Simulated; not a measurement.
**MgO (Fm-3m): Cd_Mg, q = −1**

Wanted: the geometry of Cd_Mg at charge −1 in MgO (Fm-3m), and the states that it brings. We take a cell of 54 host atoms with 1 Mg taken out and 1 Cd put in.

Calculated with an electronic-structure code; plane-wave PAW DFT, r2SCAN; relaxation and single points of a defect supercell at fixed charge in a uniform background.

## Step 1: Set-up

The cell holds 54 atoms: 26 Mg, 27 O and 1 Cd. Cell: a = 8.925 Å, b = 8.925 Å, c = 8.925 Å, α = 60.0°, β = 60.0°, γ = 60.0°. It derives from MgO (space group Fm-3m). Nearest the centre at fractional (0.667, 0.667, 0.333): Cd51 at 0.00 Å, O28 at 2.10 Å, O44 at 2.10 Å, O32 at 2.10 Å, O34 at 2.10 Å, O46 at 2.10 Å, O50 at 2.10 Å, Mg9 at 2.98 Å. The cell carries charge −1.

The host's dielectric constants go in as inputs: 3.24 for the electrons alone, 10.37 with the ions, from a response run on this crystal (DFPT, PBEsol) at that run's own cell.

The cell's shortest repeat is 8.9 Å.

The total moment is held at 1 μB.

## Step 2: Geometry, r2SCAN

Each atom starts 0.05 Å or so off its site in a random direction: a symmetric start keeps its symmetry, and would miss off-centre moves and Jahn–Teller distortions. Forces are taken at one point at (¼, ¼, ¼). The cell holds 1 electron more than the neutral one, with a uniform background that keeps it neutral on the whole. The electron count is odd, so at least one spin is unpaired; this run locks the moment at 1 μB.

Contents of qm1_M1.relax/input.yaml:

```yaml
crystal:
  lattice:
    - [0.0, 6.31124291, 6.31124291]
    - [6.31124291, 0.0, 6.31124291]
    - [6.31124291, 6.31124291, 0.0]
  atoms:
    - { symbol: Mg, position: [0.0, 0.0, 0.0] }
    - { symbol: O, position: [0.16666667, 0.16666667, 0.16666667] }
    - { symbol: Mg, position: [0.0, 0.0, 0.33333333] }
    - { symbol: O, position: [0.16666667, 0.16666667, 0.5] }
    - { symbol: Mg, position: [0.0, 0.0, 0.66666667] }
    - { symbol: O, position: [0.16666667, 0.16666667, 0.83333333] }
    - { symbol: Mg, position: [0.0, 0.33333333, 0.0] }
    - { symbol: O, position: [0.16666667, 0.5, 0.16666667] }
    - { symbol: Mg, position: [0.0, 0.33333333, 0.33333333] }
    - { symbol: O, position: [0.16666667, 0.5, 0.5] }
    - { symbol: Mg, position: [0.0, 0.33333333, 0.66666667] }
    - { symbol: O, position: [0.16666667, 0.5, 0.83333333] }
    - { symbol: Mg, position: [0.0, 0.66666667, 0.0] }
    - { symbol: O, position: [0.16666667, 0.83333333, 0.16666667] }
    - { symbol: Mg, position: [0.0, 0.66666667, 0.33333333] }
    - { symbol: O, position: [0.16666667, 0.83333333, 0.5] }
    - { symbol: Mg, position: [0.0, 0.66666667, 0.66666667] }
    - { symbol: O, position: [0.16666667, 0.83333333, 0.83333333] }
    - { symbol: Mg, position: [0.33333333, 0.0, 0.0] }
    - { symbol: O, position: [0.5, 0.16666667, 0.16666667] }
    - { symbol: Mg, position: [0.33333333, 0.0, 0.33333333] }
    - { symbol: O, position: [0.5, 0.16666667, 0.5] }
    - { symbol: Mg, position: [0.33333333, 0.0, 0.66666667] }
    - { symbol: O, position: [0.5, 0.16666667, 0.83333333] }
    - { symbol: Mg, position: [0.33333333, 0.33333333, 0.0] }
    - { symbol: O, position: [0.5, 0.5, 0.16666667] }
    - { symbol: Mg, position: [0.33333333, 0.33333333, 0.33333333] }
    - { symbol: O, position: [0.5, 0.5, 0.5] }
    - { symbol: Mg, position: [0.33333333, 0.33333333, 0.66666667] }
    - { symbol: O, position: [0.5, 0.5, 0.83333333] }
    - { symbol: Mg, position: [0.33333333, 0.66666667, 0.0] }
    - { symbol: O, position: [0.5, 0.83333333, 0.16666667] }
    - { symbol: Mg, position: [0.33333333, 0.66666667, 0.33333333] }
    - { symbol: O, position: [0.5, 0.83333333, 0.5] }
    - { symbol: Mg, position: [0.33333333, 0.66666667, 0.66666667] }
    - { symbol: O, position: [0.5, 0.83333333, 0.83333333] }
    - { symbol: Mg, position: [0.66666667, 0.0, 0.0] }
    - { symbol: O, position: [0.83333333, 0.16666667, 0.16666667] }
    - { symbol: Mg, position: [0.66666667, 0.0, 0.33333333] }
    - { symbol: O, position: [0.83333333, 0.16666667, 0.5] }
    - { symbol: Mg, position: [0.66666667, 0.0, 0.66666667] }
    - { symbol: O, position: [0.83333333, 0.16666667, 0.83333333] }
    - { symbol: Mg, position: [0.66666667, 0.33333333, 0.0] }
    - { symbol: O, position: [0.83333333, 0.5, 0.16666667] }
    - { symbol: Mg, position: [0.66666667, 0.33333333, 0.33333333] }
    - { symbol: O, position: [0.83333333, 0.5, 0.5] }
    - { symbol: Mg, position: [0.66666667, 0.33333333, 0.66666667] }
    - { symbol: O, position: [0.83333333, 0.5, 0.83333333] }
    - { symbol: Mg, position: [0.66666667, 0.66666667, 0.0] }
    - { symbol: O, position: [0.83333333, 0.83333333, 0.16666667] }
    - { symbol: Cd, position: [0.66666667, 0.66666667, 0.33333333] }
    - { symbol: O, position: [0.83333333, 0.83333333, 0.5] }
    - { symbol: Mg, position: [0.66666667, 0.66666667, 0.66666667] }
    - { symbol: O, position: [0.83333333, 0.83333333, 0.83333333] }
  host:
    repeats: [3, 3, 3]
    atoms:
      - { symbol: Mg, position: [0.0, 0.0, 0.0] }
      - { symbol: O, position: [0.5, 0.5, 0.5] }
total_charge: -1
basis:
  ecutwfc: 500
  xc_grid: 2
hamiltonian:
  xc: r2scan
  pseudopotentials: { kind: paw, paw: { folder: soft_1 } }
kpoints:
  mp_grid: { grid: [1, 1, 1], shift: [0.25, 0.25, 0.25] }
magnetization:
  spin_polarized: true
  initial_magnetization: 1
  spin_locking: { lock_magnetization: hard }
scf:
  occupations: { method: fixed }
  max_iter: 60
output:
  forces: true
  charged_corrections:
    epsilon: 3.24
    static_epsilon: 10.37
    defect_position: [0.666667, 0.666667, 0.333333]
relax:
  f_tol: 0.02
  max_steps: 80
  random_displacement: { amplitude: 0.05, seed: 9991 }
checkpoint:
  write: "../qm1_M1.relax.run"
  compress: false
  write_wavefunctions: true
  write_every: 100000
```

Launch:

```
dft run input.yaml --threads 4 --pin off --max-ram 7536MiB --backend cpu --events-out ev --progress --plain --runs-dir out
```

Numbers of over 12 decimals in the logs are rounded to 6 here.

Log:

```text
[... repeated set-up lines and file paths are left out, and long positions are rounded to six places ...]
Warning: This run holds its total moment fixed (magnetization.spin_locking.lock_magnetization: hard) and mixes its density by anderson or broyden (scf.mixing.algorithm, typed or taken by auto). [...]
Engine: dft, aarch64-unknown-linux-gnu
Pseudopotentials: kind: paw
Pseudopotential: Mg, paw, valence charge 10, recommended cutoff 500 eV (meta_gga), soft_1/Mg.paw
Pseudopotential: O, paw, valence charge 6, recommended cutoff 500 eV (meta_gga), soft_1/O.paw
Pseudopotential: Cd, paw, valence charge 20, recommended cutoff 500 eV (meta_gga), soft_1/Cd.paw
Functional definition: r2SCAN
  parameter k0 = 0.174
  parameter k1 = 0.065
  parameter a1 = 4.9479
  exchange = r2scan_x(k0 = k0, k1 = k1, a1 = a1)
  correlation = r2scan_c
Crystal: 54 atoms, lattice volume = 502.776 Å³
Basis set: ecut = 500 eV, 12675 PW (Γ), exchange–correlation on 144×144×144 points (8 copies of the dense FFT grid, shifted against one another)
Bands: 276, of which v1, the nominal top of the filled ones, is band 222 counted from 1 (221 counted from 0)
Symmetry: 1 space group operations
k-points: 1
Non-local potential: Mg, projectors of the file, l = 0: 3, l = 1: 2, l = 2: 1
Non-local potential: O, projectors of the file, l = 0: 2, l = 1: 2, l = 2: 1
Non-local potential: Cd, projectors of the file, l = 0: 3, l = 1: 2, l = 2: 2, l = 3: 1
PAW form: soft (Blöchl's): semilocal exchange-correlation on the pseudo side does not see the compensation charge
PAW frozen core: Mg, regenerated for the run's functional (the file was generated under x = pbe(κ = 0.804, μ = 0.219515), c = pbe(β = 0.066725))
PAW frozen core: O, regenerated for the run's functional (the file was generated under x = pbe(κ = 0.804, μ = 0.219515), c = pbe(β = 0.066725))
PAW frozen core: Cd, regenerated for the run's functional (the file was generated under x = pbe(κ = 0.804, μ = 0.219515), c = pbe(β = 0.066725))
PAW one-centre angular grid: Mg, 302 points (default); XC on 224 Gauss nodes
PAW one-centre angular grid: O, 302 points (default); XC on 160 Gauss nodes
PAW one-centre angular grid: Cd, 590 points (default); XC on 160 Gauss nodes
Initial density: superposition of atomic densities (chi_scale 0.1, normalization cell, long waves kept (reshape's long-wave potential 0.16 eV rms))
Starting moments: Σ|m| = 1 μB on 54 of 54 sites
Initial wavefunctions: pseudopotential atomic-orbital guess
Functional: x = r2scan, c = r2scan; τ floored in thin density (d = 2e-4 eV/Å³)
SCF iter   1: F=—  HF=-73765.025781 eV  |F-HF|=—  |Δ(HF+E_count)|=         —  Δρ=3.97e-2 (↑3.59e-2 ↓3.97e-2)  dr2=1.59e1  dr2_τ=4.81e-1  dr2_m=2.09e-2  M=1.000 μB ∫|m|=1.000 μB  β_m=1.20  ethr=3.10e-3  ⟨swp⟩=5.0  Hψ=1592  notcnv=0  defer=98
preconditioner: auto → Resta (q_TF=auto, 2.671 Å⁻¹)  ε∞=3.1  [insulator: Δε(μ)=2.040 eV  Ē_g=17.119 eV  n_scr=168 (ndim 8)  ℏωp=25.0 eV  f_vac=0.000  ε∞_Penn≈3.1]
spin=Collinear: Resta preconditioning applied to the charge; magnetization (m = ρ↑ − ρ↓) channel mixes plain (no charge-response kernel on spin).
SCF iter   2: F=—  HF=-73770.777157 eV  |F-HF|=—  |Δ(HF+E_count)|=    5.75e0  Δρ=2.63e-2 (↑2.63e-2 ↓2.58e-2)  dr2=8.00e0  dr2_τ=9.17e-2  dr2_m=7.97e-4  M=1.000 μB ∫|m|=1.036 μB  β_m=1.20  ethr=3.10e-3  ⟨swp⟩=2.0  Hψ=774  notcnv=0  defer=100  κ⁻¹=1.0e0(r=1)
SCF iter   3: F=—  HF=-73774.281297 eV  |F-HF|=—  |Δ(HF+E_count)|=    3.50e0  Δρ=9.86e-3 (↑9.23e-3 ↓9.86e-3)  dr2=1.14e0  dr2_τ=2.21e-2  dr2_m=2.89e-3  M=1.000 μB ∫|m|=1.037 μB  β_m=1.20  ethr=1.81e-3  ⟨swp⟩=2.0  Hψ=915  notcnv=0  defer=97  κ⁻¹=1.0e-1(r=2)
SCF iter   4: F=—  HF=-73775.248873 eV  |F-HF|=—  |Δ(HF+E_count)|=   9.68e-1  Δρ=4.47e-3 (↑4.38e-3 ↓4.47e-3)  dr2=1.98e-1  dr2_τ=4.33e-3  dr2_m=9.05e-4  M=1.000 μB ∫|m|=1.033 μB  β_m=1.20  ethr=2.58e-4  ⟨swp⟩=3.0  Hψ=1039  notcnv=0  defer=105  κ⁻¹=1.2e-2(r=3)
SCF iter   5: F=—  HF=-73775.359872 eV  |F-HF|=—  |Δ(HF+E_count)|=   1.11e-1  Δρ=1.67e-3 (↑1.67e-3 ↓1.39e-3)  dr2=1.93e-2  dr2_τ=4.05e-4  dr2_m=1.02e-3  M=1.000 μB ∫|m|=1.029 μB  β_m=1.20  ethr=4.46e-5  ⟨swp⟩=2.0  Hψ=907  notcnv=0  defer=105  κ⁻¹=2.9e-3(r=4)
SCF iter   6: F=—  HF=-73775.373209 eV  |F-HF|=—  |Δ(HF+E_count)|=   1.33e-2  Δρ=8.48e-4 (↑7.63e-4 ↓8.48e-4)  dr2=5.62e-3  dr2_τ=1.14e-4  dr2_m=3.47e-5  M=1.000 μB ∫|m|=1.029 μB  β_m=1.20  ethr=4.36e-6  ⟨swp⟩=3.0  Hψ=971  notcnv=0  defer=105  κ⁻¹=4.1e-4(r=5)
SCF iter   7: F=—  HF=-73775.380659 eV  |F-HF|=—  |Δ(HF+E_count)|=   7.45e-3  Δρ=2.48e-4 (↑2.48e-4 ↓2.42e-4)  dr2=4.14e-4  dr2_τ=1.57e-5  dr2_m=1.73e-6  M=1.000 μB ∫|m|=1.029 μB  β_m=1.20  ethr=1.27e-6  ⟨swp⟩=2.0  Hψ=880  notcnv=0  defer=105  κ⁻¹=2.9e-5(r=6)
SCF iter   8: F=—  HF=-73775.381892 eV  |F-HF|=—  |Δ(HF+E_count)|=   1.23e-3  Δρ=1.33e-4 (↑1.33e-4 ↓1.31e-4)  dr2=1.15e-4  dr2_τ=5.13e-6  dr2_m=1.05e-7  M=1.000 μB ∫|m|=1.029 μB  β_m=1.20  ethr=9.35e-8  ⟨swp⟩=2.0  Hψ=763  notcnv=0  defer=105  κ⁻¹=6.6e-6(r=7)
SCF iter   9: F=—  HF=-73775.382194 eV  |F-HF|=—  |Δ(HF+E_count)|=   3.03e-4  Δρ=2.59e-5 (↑2.59e-5 ↓2.59e-5)  dr2=6.77e-6  dr2_τ=1.70e-7  dr2_m=5.64e-8  M=1.000 μB ∫|m|=1.029 μB  β_m=1.20  ethr=2.61e-8  ⟨swp⟩=2.0  Hψ=903  notcnv=0  defer=105  κ⁻¹=4.8e-7(r=8)
SCF iter  10: F=-73775.382208 eV  HF=-73775.382202 eV  |F-HF|=6.48e-6  |Δ(HF+E_count)|=   7.39e-6  Δρ=1.49e-5 (↑1.49e-5 ↓1.48e-5)  dr2=1.75e-6  dr2_τ=6.20e-8  dr2_m=6.06e-9  M=1.000 μB ∫|m|=1.029 μB  ethr=1.53e-9  ⟨swp⟩=3.0  Hψ=1200  notcnv=0
SCF 1 converged in 10 iterations: F = -73775.382208 eV  dr2 = 1.75e-6
  greatest PAW one-centre occupation: 1.002 electrons in one spin orbital (limit 2), on the Cd atom at site 50 (counted from 0), in its partial waves of l = 1
relax step   1: F+E_penalty+E_count = -73775.38220817 eV  Δ(F+E_penalty+E_count) = +0.000e0 eV  max|allowed force component| = 3.703e0 eV/Å  Δτ_max = 0.0000 Å  (10 SCF iters, dr2 threshold 1.00e-5 eV, accepted)
[... the SCF cycles and remarks between the steps are left out from here to the last step ...]
relax step   2: F+E_penalty+E_count = -73776.90140502 eV  Δ(F+E_penalty+E_count) = -1.519e0 eV  max|allowed force component| = 1.298e0 eV/Å  Δτ_max = 0.1197 Å  (7 SCF iters, dr2 threshold 1.00e-4 eV, accepted)
relax step   3: F+E_penalty+E_count = -73777.29601751 eV  Δ(F+E_penalty+E_count) = -3.946e-1 eV  max|allowed force component| = 1.844e-1 eV/Å  Δτ_max = 0.0619 Å  (7 SCF iters, dr2 threshold 1.00e-4 eV, accepted)
relax step   4: F+E_penalty+E_count = -73777.30397833 eV  Δ(F+E_penalty+E_count) = -7.961e-3 eV  max|allowed force component| = 4.006e-2 eV/Å  Δτ_max = 0.0123 Å  (8 SCF iters, dr2 threshold 2.13e-6 eV, accepted)
SCF iter   1: F=—  HF=-73777.303853 eV  |F-HF|=—  |Δ(HF+E_count)|=         —  Δρ=1.40e-4 (↑1.40e-4 ↓1.28e-4)  dr2=2.35e-4  dr2_τ=6.31e-4  dr2_m=1.10e-5  M=1.000 μB ∫|m|=1.050 μB  β_m=1.20  ethr=5.91e-7  ⟨swp⟩=4.5  Hψ=992  notcnv=0  defer=105
SCF iter   2: F=—  HF=-73777.303882 eV  |F-HF|=—  |Δ(HF+E_count)|=   2.92e-5  Δρ=9.00e-5 (↑9.00e-5 ↓8.91e-5)  dr2=1.24e-4  dr2_τ=2.06e-6  dr2_m=3.12e-7  M=1.000 μB ∫|m|=1.051 μB  β_m=1.20  ethr=5.31e-8  ⟨swp⟩=2.0  Hψ=1037  notcnv=0  defer=105  κ⁻¹=1.0e0(r=1)
SCF iter   3: F=—  HF=-73777.303897 eV  |F-HF|=—  |Δ(HF+E_count)|=   1.53e-5  Δρ=5.42e-5 (↑5.19e-5 ↓5.42e-5)  dr2=4.00e-5  dr2_τ=7.34e-7  dr2_m=1.63e-7  M=1.000 μB ∫|m|=1.051 μB  β_m=1.20  ethr=2.80e-8  ⟨swp⟩=2.0  Hψ=592  notcnv=0  defer=91  κ⁻¹=3.9e-2(r=2)
SCF iter   4: F=—  HF=-73777.304474 eV  |F-HF|=—  |Δ(HF+E_count)|=   5.77e-4  Δρ=1.66e-5 (↑1.66e-5 ↓1.48e-5)  dr2=3.46e-6  dr2_τ=4.72e-8  dr2_m=5.56e-8  M=1.000 μB ∫|m|=1.051 μB  β_m=1.20  ethr=9.04e-9  ⟨swp⟩=2.0  Hψ=883  notcnv=0  defer=91  κ⁻¹=2.7e-3(r=3)
SCF iter   5: F=—  HF=-73777.304475 eV  |F-HF|=—  |Δ(HF+E_count)|=   9.39e-7  Δρ=8.34e-6 (↑7.98e-6 ↓8.34e-6)  dr2=1.08e-6  dr2_τ=1.21e-8  dr2_m=1.55e-8  M=1.000 μB ∫|m|=1.051 μB  β_m=1.20  ethr=7.82e-10  ⟨swp⟩=3.0  Hψ=883  notcnv=0  defer=91  κ⁻¹=1.1e-3(r=4)
SCF iter   6: F=—  HF=-73777.304476 eV  |F-HF|=—  |Δ(HF+E_count)|=   2.96e-7  Δρ=3.62e-6 (↑3.62e-6 ↓3.47e-6)  dr2=1.74e-7  dr2_τ=2.76e-9  dr2_m=1.92e-9  M=1.000 μB ∫|m|=1.051 μB  β_m=1.20  ethr=2.44e-10  ⟨swp⟩=2.0  Hψ=882  notcnv=0  defer=91  κ⁻¹=1.0e-4(r=5)
SCF iter   7: F=—  HF=-73777.304476 eV  |F-HF|=—  |Δ(HF+E_count)|=   4.40e-8  Δρ=1.67e-6 (↑1.67e-6 ↓1.64e-6)  dr2=2.91e-8  dr2_τ=7.93e-10  dr2_m=5.41e-10  M=1.000 μB ∫|m|=1.051 μB  β_m=1.20  ethr=2.26e-11  ⟨swp⟩=3.0  Hψ=1336  notcnv=0  κ⁻¹=2.6e-5(r=6)
SCF iter   8: F=-73777.304476 eV  HF=-73777.304476 eV  |F-HF|=4.23e-9  |Δ(HF+E_count)|=   1.41e-8  Δρ=8.35e-7 (↑8.06e-7 ↓8.35e-7)  dr2=7.26e-9  dr2_τ=1.70e-10  dr2_m=2.65e-11  M=1.000 μB ∫|m|=1.051 μB  ethr=6.57e-12  ⟨swp⟩=3.0  Hψ=1095  notcnv=0
SCF 5 converged in 8 iterations: F = -73777.304476 eV  dr2 = 7.26e-9
relax step   5: F+E_penalty+E_count = -73777.30447561 eV  Δ(F+E_penalty+E_count) = -4.973e-4 eV  max|allowed force component| = 8.771e-3 eV/Å  Δτ_max = 0.0030 Å  (8 SCF iters, accepted)
NSCF: frozen V_eff on 1 k-points
the band table was solved once a step of the walk had ended and its energy, with any forces and stress, was formed, with the checks that follow a solve (2256 applications of the Hamiltonian). They found nothing against the state; [...]
iter 1 solved again at ethr=1.64e-12 eV; its pass at ethr=3.10e-3 eV (dr2=7.28e-9 eV) is discarded
SCF iter   1: F=—  HF=-73777.304476 eV  |F-HF|=—  |Δ(HF+E_count)|=         —  Δρ=8.34e-7 (↑8.06e-7 ↓8.34e-7)  dr2=7.24e-9  dr2_τ=1.71e-10  dr2_m=2.70e-11  M=1.000 μB ∫|m|=1.051 μB  β_m=1.20  ethr=1.64e-12  ⟨swp⟩=2.0  Hψ=1967  notcnv=0
SCF iter   2: F=-73777.304476 eV  HF=-73777.304476 eV  |F-HF|=2.60e-9  |Δ(HF+E_count)|=   2.31e-9  Δρ=5.97e-7 (↑5.97e-7 ↓5.96e-7)  dr2=3.95e-9  dr2_τ=9.19e-11  dr2_m=2.14e-12  M=1.000 μB ∫|m|=1.051 μB  ethr=1.63e-12  ⟨swp⟩=2.0  Hψ=1003  notcnv=0
SCF 6 converged in 2 iterations: F = -73777.304476 eV  dr2 = 3.95e-9
NSCF: frozen V_eff on 1 k-points
the band table was solved once a step of the walk had ended and its energy, with any forces and stress, was formed, with the checks that follow a solve (1590 applications of the Hamiltonian). They found nothing against the state; [...]
SCF converged after 2 iterations
Stability not checked: this state was not tested for a lower state beside it, because the mixer in use, unlike msr1, does not test its closes by its own steps (another_mixer; see scf.mixing.algorithm and scf.lower_state_search)
Magnetization: 1.0000 μB (222.0000 up, 221.0000 down)
Absolute magnetization: 1.0535 μB (∫|ρ↑−ρ↓|, with the PAW one-centre terms)
Spin contamination: 0.0006 ħ² per cell (⟨S²⟩ above its minimum at these occupations)
Per-site moments (μB) at R_I (Å): [(0.0035852, 0.812799), (0.00570381, 0.864971), (0.00286304, 0.866274), [... 51 left out ...]
Free energy (F): -73777.304476 eV
Harris-Foulkes:  -73777.304476 eV  (|F-HF|=2.60e-9)
Internal energy: -73777.304476 eV  (E = F + TS)
E sigma→0 (E₀):  -73777.304476 eV
Fermi energy:    13.646176 (↑ 13.646176, ↓ 8.404804) eV
--- Per-component energies (eV) ---
  E_band       = -8424.329885
  E_kinetic    = 7003.704433
  E_local      = -47133.943564  (includes V_loc(G=0)·N_el)
  E_nonlocal   = 6593.273963
  E_hartree    = 16099.296644
  E_xc         = -2801.732810
  E_vxc        = -4037.898682  (∫ρ·V_xc dr)
  E_paw        = -16487.882300  (= ΣΔE_a)
  E_vpaw       = -3306.124511  (= ΣTr[D̂ρ^β])
  E_aug_tail   = 0.007388  (compensation charges beyond the density's cutoff)
  E_vtau       = 258.058078  (kinetic-family band-sum trace: ∫τ·v_τ [+ j·A + Jᵃ·Aᵃ] dr)
  E_ewald      = -37047.919646
  E_core_change = -2.108585  (= ΣΔE_core)
  E_smearing   = -0.000000  (= −TS)
  E_closure    = 0.000000  (closes the sum)
  E_deformation_potential = -18.655780  (in the stress; not in F)
  Σ components = -73777.304476   (vs F -73777.304476, Δ=0.00e0)
--- Forces (eV/Å), atoms counted from 1 ---
  atom   1  Mg    -0.00275802    -0.00212182    -0.00409411
  atom   2  O      0.00008555    -0.00185018    -0.00089744
  [... 25 atoms left out ...]
  atom  28  O     -0.00610449    -0.00892185     0.00085597
  [... 3 atoms left out ...]
  atom  32  O      0.00597941     0.00080525    -0.00875786
  [... 1 atom left out ...]
  atom  34  O      0.00132511    -0.00712114     0.00631760
  atom  35  Mg    -0.00055134     0.00107391     0.00249186
  [... 8 atoms left out ...]
  atom  44  O     -0.00172592     0.00494665    -0.00585065
  [... 1 atom left out ...]
  atom  46  O     -0.00619881     0.00223983     0.00722870
  atom  47  Mg     0.00123467    -0.00051878     0.00105667
  [... 2 atoms left out ...]
  atom  50  O      0.00624137     0.00645672     0.00055675
  atom  51  Cd     0.00057654    -0.00295082    -0.00020667
  [... 1 atom left out ...]
  atom  53  Mg    -0.00132788    -0.00145562    -0.00164140
  [... 1 atom left out ...]
  max |Σ_I F_I| component: 3.42e-2 eV/Å
--- Charged-cell corrections in eV (Makov–Payne, q = -1.000 e, ε = 10.370) ---
  F (periodic)     = -73777.304476  (uncorrected; the corrections below are reported, never added to it)
  E_corr1          = +0.252188  (monopole, q²α_M/2εL)
  F Makov-Payne    = -73777.052288  (F + E_corr1; no measured alignment; for a localised charge, not one spread in a band: unchecked)
  no potential alignment in this run, which stands beside a crystal: run the host's input off dft write-host-input, and read the two finished runs by dft place-levels (neither reads a slab, a wire or a sheet, whose cell leaves a vacuum)
--- Band table (eV) ---
  k-point 0 ↑: bands = ["-93.8530", "-66.9118", "-66.9102", "-66.9088", [... 268 left out ...] "21.6640", "21.7804", "21.8000", "21.9039"]
  k-point 0 ↓: bands = ["-93.8442", "-66.9095", "-66.9080", "-66.9066", [... 268 left out ...] "21.7197", "21.8380", "21.8556", "21.9635"]
--- Relaxed structure (5 steps of the walk, 5 accepted, 0 SCFs on fresh bases) ---
  F+E_penalty+E_count = -73777.30447561 eV   max|allowed force component| = 8.771e-3 eV/Å
  atoms:
    - { symbol: Mg, position: [0.001436, 0.002270, -0.002306] }
    - { symbol: O, position: [0.166260, 0.167050, 0.166179] }
    [... 25 atoms left out ...]
    - { symbol: O, position: [0.487195, 0.487980, 0.511584] }
    [... 3 atoms left out ...]
    - { symbol: O, position: [0.487314, 0.845719, 0.153660] }
    [... 1 atom left out ...]
    - { symbol: O, position: [0.487642, 0.846060, 0.512014] }
    - { symbol: Mg, position: [0.331813, 0.667067, 0.667297] }
    [... 8 atoms left out ...]
    - { symbol: O, position: [0.844894, 0.488090, 0.153687] }
    [... 1 atom left out ...]
    - { symbol: O, position: [0.845264, 0.488434, 0.512028] }
    - { symbol: Mg, position: [0.666256, 0.332645, 0.667298] }
    [... 2 atoms left out ...]
    - { symbol: O, position: [0.845342, 0.846156, 0.154114] }
    - { symbol: Cd, position: [0.666302, 0.667045, 0.332874] }
    [... 1 atom left out ...]
    - { symbol: Mg, position: [0.666295, 0.667120, 0.667323] }
    [... 1 atom left out ...]
```

The job ended after 2 min (4 threads of Arm Neoverse V2, shared host; peak memory 2.5 GiB).

Relaxation path:

| step | energy less that of the first step (eV) | largest force component (eV/Å) |
| --- | --- | --- |
| 1 | 0.0000 | 3.7027 |
| 2 | -1.5192 | 1.2983 |
| 3 | -1.9138 | 0.1844 |
| 4 | -1.9218 | 0.0401 |
| 5 | -1.9223 | 0.0088 |

The atoms that moved most (Å, from the sites as typed, ahead of the random displacement, the mean shift of all atoms taken out):

| atom | dx | dy | dz | length |
| --- | --- | --- | --- | --- |
| O46 | 0.003 | 0.157 | 0.002 | 0.157 |
| O28 | -0.002 | -0.002 | -0.157 | 0.157 |
| O34 | 0.157 | 0.003 | 0.002 | 0.157 |
| O50 | 0.002 | 0.002 | 0.157 | 0.157 |
| O44 | -0.157 | -0.003 | -0.002 | 0.157 |
| O32 | -0.003 | -0.157 | -0.002 | 0.157 |
| Mg11 | 0.000 | 0.024 | 0.000 | 0.024 |
| Mg23 | 0.023 | 0.000 | 0.000 | 0.023 |

The largest force component ends at 0.0088 eV/Å, within the tolerance of 0.02 eV/Å. The energy fell by 1.92 eV, counted from the randomly displaced start.

Neighbours of Cd51 at the end:

| atom | distance (Å) |
| --- | --- |
| O46 | 2.260 |
| O44 | 2.260 |
| O50 | 2.260 |
| O34 | 2.260 |
| O28 | 2.261 |
| O32 | 2.261 |
| Mg47 | 2.985 |
| Mg9 | 2.985 |
| Mg13 | 2.985 |
| Mg35 | 2.985 |
| Mg15 | 2.985 |
| Mg21 | 2.985 |
| Mg37 | 2.985 |
| Mg45 | 2.985 |
| Mg53 | 2.985 |
| Mg39 | 2.986 |

[end of part 1 of 2]

[Logs are printed without paths, hosts, clocks, repeated set-up lines and the standing remarks that a program may print on its own settings, such as how far it seeks lower states.]

[Hosts, paths, dates, database ids (printed as entryN), source tags and the programs' standing remarks are cut or masked in the printed files.]

[A defect's name tells the site on which it was built; relaxed atoms can leave that site.]

[For some hosts the program warned that the k-mesh of the response run may be too coarse for force constants and the static dielectric constant; such warnings are not shown here.]
